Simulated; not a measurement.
# Si (I4_1/amd, 2 atoms in the cell): heat capacity C_V against temperature, fitted and tested on a withheld row

This is not the structure that Si takes at ambient pressure and room temperature (diamond type); it is a model or a phase of other conditions.

System: Si (I4_1/amd, 2 atoms in the cell), 2 Si in the cell. Cell as run: a = 3.611, b = 3.611, c = 3.611 Å, angles 97.6, 97.6, 137.5°, 2 atoms. From the study “Si (I4_1/amd, 2 atoms in the cell): phonons and vibrational spectra”.

Method: DFT LDA, scalar-relativistic, plane waves, PAW. Settings shared by all rows: cutoff 420 eV, 16×16×16 k-mesh, 4×4×4 q-mesh, Methfessel-Paxton occupations, smearing width 0.15 eV. These are harmonic frequencies at zero temperature: anharmonic shifts, linewidths and thermal expansion are left out.

Harmonic thermodynamic functions per atom, from the density of states. Interpolated from a 4×4×4 q mesh.

Results; the value marked ? is withheld:

| temperature (K) | heat capacity C_V (J/mol-atom/K) |
| --- | --- |
| 0 | 0.00 |
| 50 | 3.67 |
| 100 | 11.52 |
| 200 | 19.64 |
| 300 | 22.31 |
| 400 | 23.40 |
| 500 | 23.94 |
| 600 | ? |
| 700 | 24.42 |
| 800 | 24.54 |
| 900 | 24.62 |
| 1000 | 24.68 |

What heat capacity C_V should the row at temperature = 600 K hold? Fit a suitable law to the other rows.

**Law.** At high temperature the harmonic heat capacity approaches 3R as C_V = 3R (1 − Θ²/20T² + b/T⁴), a parabola in 1/T², with Θ the second-moment Debye temperature. Only rows above 0.85 × 3R are used. In symbols, C_V = c0 + c1 w + c2 w², w = 10⁴/T², with heat capacity C_V in J/mol-atom/K.

**Fit.** Least squares on 7 rows gives c0 = 24.9359, c1 = -25.6956 and c2 = 18.5307.

| temperature (K) | w | computed | fit | computed − fit |
| --- | --- | --- | --- | --- |
| 300 | 0.11111 | 22.31 | 22.310 | 0.000 |
| 400 | 0.0625 | 23.40 | 23.402 | -0.002 |
| 500 | 0.04 | 23.94 | 23.938 | 0.002 |
| 700 | 0.020408 | 24.42 | 24.419 | 0.001 |
| 800 | 0.015625 | 24.54 | 24.539 | 0.001 |
| 900 | 0.012346 | 24.62 | 24.621 | -0.001 |
| 1000 | 0.01 | 24.68 | 24.681 | -0.001 |

The intercept, 24.94, stands against 3R = 24.94 J/(mol K). From the linear term, Θ = √(−20 × 10⁴ c1 / c0) = 454 K.

**Prediction.** At temperature = 600 K, w = 0.027778, so the law predicts 24.236 J/mol-atom/K. The computed value is 24.24 J/mol-atom/K, within one unit of its last digit of the prediction. The row lies between fitted rows, so this is an interpolation. The miss is of the size of the rounding of the printed values.

The run (DFPT phonons, LDA, Si, 2 atoms, k-mesh 16×16×16, cutoff 420 eV, q-mesh 4×4×4) took 4.4 min on 4 threads of Arm Neoverse V1, shared host.

[Hosts, paths, dates, database ids (printed as entryN), source tags and the programs' standing remarks are cut or masked in the printed files.]
